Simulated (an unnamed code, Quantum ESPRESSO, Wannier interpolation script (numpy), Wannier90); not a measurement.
# IrPt: intrinsic spin Hall effect, part 3 of 3

Wanted: a Wannier model of IrPt with spin–orbit coupling and its spin Hall conductivity.

Quantum ESPRESSO and Wannier90; PBE, plane waves, spinors with spin–orbit coupling; Wannier interpolation.

So far. Step 8 (Sums over the zone): The model follows the run's bands within 1.5 eV of the Fermi energy to 1.8 meV r.m.s. and 12 meV at worst, inside the 50 and 400 meV that were set as limits. Step 8 (Sums over the zone): On the meshes from coarse to fine the spin Hall component z:xy at 300 K reads 779, 739 and 743 (hbar/e) S/cm. The last step changes it by under 1 %, so at the Fermi energy the sum has settled for this model.

### Step 9. Spin Hall conductivity by postw90

Level of this step: PBE plane-wave DFT on spinors with spin-orbit coupling, PseudoDojo norm-conserving fully relativistic potentials; Wannier interpolation, rigid bands, intrinsic parts (Wannier90).

postw90 gives one component by its own formula, as a check of size and sign.

The input, w.win:

```
(the same file with)
berry = true
berry_task = shc
shc_method = qiao
berry_kmesh = 14 14 14
shc_alpha = 3
shc_beta = 1
shc_gamma = 2
kubo_adpt_smr = false
kubo_smr_fixed_en_width = 0.1
fermi_energy_min = 22.8005
fermi_energy_max = 24.8005
fermi_energy_step = 0.1
```

Started as:

```
$ OMP_NUM_THREADS=1 mpirun -n 2 postw90.x w > shc.out
```

The program printed:

```text
[excerpt: banners, tables of k-points and intermediate centres left out]
                                    SYSTEM
                                    ------
                              Lattice Vectors (Ang)
                    a_1     1.392425   0.803917   4.499697
                    a_2    -1.392425   0.803917   4.499697
                    a_3     0.000000  -1.607834   4.499697
                   Unit Cell Volume:      30.22160  (Ang^3)
                        Reciprocal-Space Vectors (Ang^-1)
                    b_1     2.256203   1.302619   0.465452
                    b_2    -2.256203   1.302619   0.465452
                    b_3     0.000000  -2.605238   0.465452
 *----------------------------------------------------------------------------*
 |   Site       Fractional Coordinate          Cartesian Coordinate (Ang)     |
 +----------------------------------------------------------------------------+
 | ir   1   0.00000   0.00000   0.00000   |    0.00000   0.00000   0.00000    |
 | pt   1   0.50000   0.50000   0.50000   |    0.00000   0.00000   6.74955    |
 *----------------------------------------------------------------------------*
 *-------------------------------- POSTW90 -----------------------------------*
 |  Number of Wannier Functions               :                36             |
 |  Number of electrons per state             :                 1             |
 |  Scissor shift applied to conduction bands :             0.000             |
 |  Number of valence bands                   :       not defined             |
 |  Fermi energy     :      21 steps from   22.800 to   24.800 eV             |
 |  Output verbosity (1=low, 5=high)          :                 1             |
 |  Timing Level (1=low, 5=high)              :                 1             |
[... cut ...]
 +----------------------------------------------------------------------------+
 | Completeness relation is fully satisfied [Eq. (B1), PRB 56, 12847 (1997)]  |
 +----------------------------------------------------------------------------+
 |                  b_k Vectors (Ang^-1) and Weights (Ang^2)                  |
 |                  ----------------------------------------                  |
 |            No.         b_k(x)      b_k(y)      b_k(z)        w_b           |
 |            ---        --------------------------------     --------        |
 +----------------------------------------------------------------------------+
 |                           b_k Directions (Ang^-1)                          |
 |                           -----------------------                          |
 |            No.           x           y           z                         |
 |            ---        --------------------------------                     |
 +----------------------------------------------------------------------------+
 Reading restart information from file w.chk :
 written on   at 23:05:34 ... done
 Reading overlaps from w.mmn in get_AA_R
 Reading spin matrices from w.spn in get_SS_R : Created
 Reading spin matrices from w.spn in get_SHC_R : Created
 Reading overlaps from w.mmn in get_SHC_R
 Properties calculated in module  b e r r y
   * Spin Hall Conductivity
     Qiao's SHC (Phys.Rev.B 98.214402)
     Fermi energy scan
 Calculation started
   k-points       wall      diff
 Interpolation grid: 14 14 14
 Using fixed smearing
       fixed smearing width    0.100 eV
 Output data files related to Spin Hall conductivity:
   * w-shc-fermiscan.dat
 All done: postw90 exiting
```

Hardware: 2 MPI ranks of Arm Neoverse N1, shared host.

T = 0 K, mesh [14, 14, 14]. Table of spin Hall conductivity, y:zx by shift of the Fermi energy, zero at the Fermi energy typed for the model:

| shift of the Fermi energy (eV) | spin Hall conductivity, y:zx ((hbar/e) S/cm) |
| --- | --- |
| -1.000 | -249 |
| -0.900 | -62.8 |
| -0.800 | 76.4 |
| -0.700 | 95.4 |
| -0.600 | -65.7 |
| -0.500 | 68.4 |
| -0.400 | 101 |
| -0.300 | 425 |
| -0.200 | 661 |
| -0.100 | 1069 |
| 0.000 | 1317 |
| 0.100 | 1474 |
| 0.200 | 1397 |
| 0.300 | 1449 |
| 0.400 | 1647 |
| 0.500 | 1615 |
| 0.600 | 1497 |
| 0.700 | 1515 |
| 0.800 | 1548 |
| 0.900 | 1506 |
| 1.000 | 1588 |

The scan is centred on the Fermi energy typed for the model. At zero temperature and on this coarse mesh it is a rough check: at zero shift it gives 1317, and the dense sum at 300 K gave 989 for this component. The two also damp close pairs of states differently (0.1 and 0.02 eV), which matters where spin–orbit splittings are that small.

### Step 10. A check by hand

The volume an atom is 15.11 Å³, and its cube root, d = 2.47 Å, serves as a length scale. One conductance quantum over that length gives (e²/h)/d = 3.874×10⁻⁵ S / 2.47×10⁻⁸ cm = 1568 S/cm. The computed 743 (ħ/e) × S/cm is 0.47 of that. For a sample with a resistivity of 50 μΩ cm (σ = 2×10⁴ S/cm, a value assumed for the example) the spin Hall angle, θ = (2e/ħ) σ_s/σ, would be 2 × 743/20000 = 7.4 %; authors who leave out the factor 2 quote half of that.

### Step 11. Results

```yaml
spin_hall_conductivity_z_xy_spin_current_field_at_300_k: 743 (hbar/e) S/cm
orbital_hall_conductivity_z_xy_at_300_k_atom_centred_l_of_all_projected_shells: 2496 (hbar/e) S/cm
wannier_functions: 36, miss along the path 1.8 meV r.m.s. near the Fermi energy
```

What this shows: The spin Hall conductivity z:xy is 743 (hbar/e) S/cm, a sizeable value. Within ±1.0 eV this spin Hall component is largest in size, about 1756, with the Fermi energy shifted by 0.65 eV; away from zero shift the mesh wasn't checked. The largest component of the tensor is another one, x:yz with 1230 on the last mesh and 1243 on the one before. Along the transition series the intrinsic spin Hall conductivity tends to be negative up to about seven s and d electrons an atom and positive beyond, following the sign of L·S. This crystal has 9.5, and its sign follows the trend. Only the intrinsic part is computed; wherever there are carriers, scattering adds side-jump and skew parts of either sign. The cell comes from a database of computed structures and need not be a phase that has been made.

[Logs and program files are shortened in this print: banners, set-up blocks, solver, clock and traceback lines can be left out without a mark of their own.]

[Logs are printed without paths, hosts, clocks, repeated set-up lines and the standing remarks that a program may print on its own settings, such as how far it seeks lower states.]

[Hosts, paths, dates, database ids (printed as entryN), source tags and the programs' standing remarks are cut or masked in the printed files.]

[Where a cell is said to come from a database of computed structures, the database is the Materials Project.]

[Lattice constants of own cells that a recipe calls measured were typed without a cited source.]

[This study's Quantum ESPRESSO runs used version 7.5.]
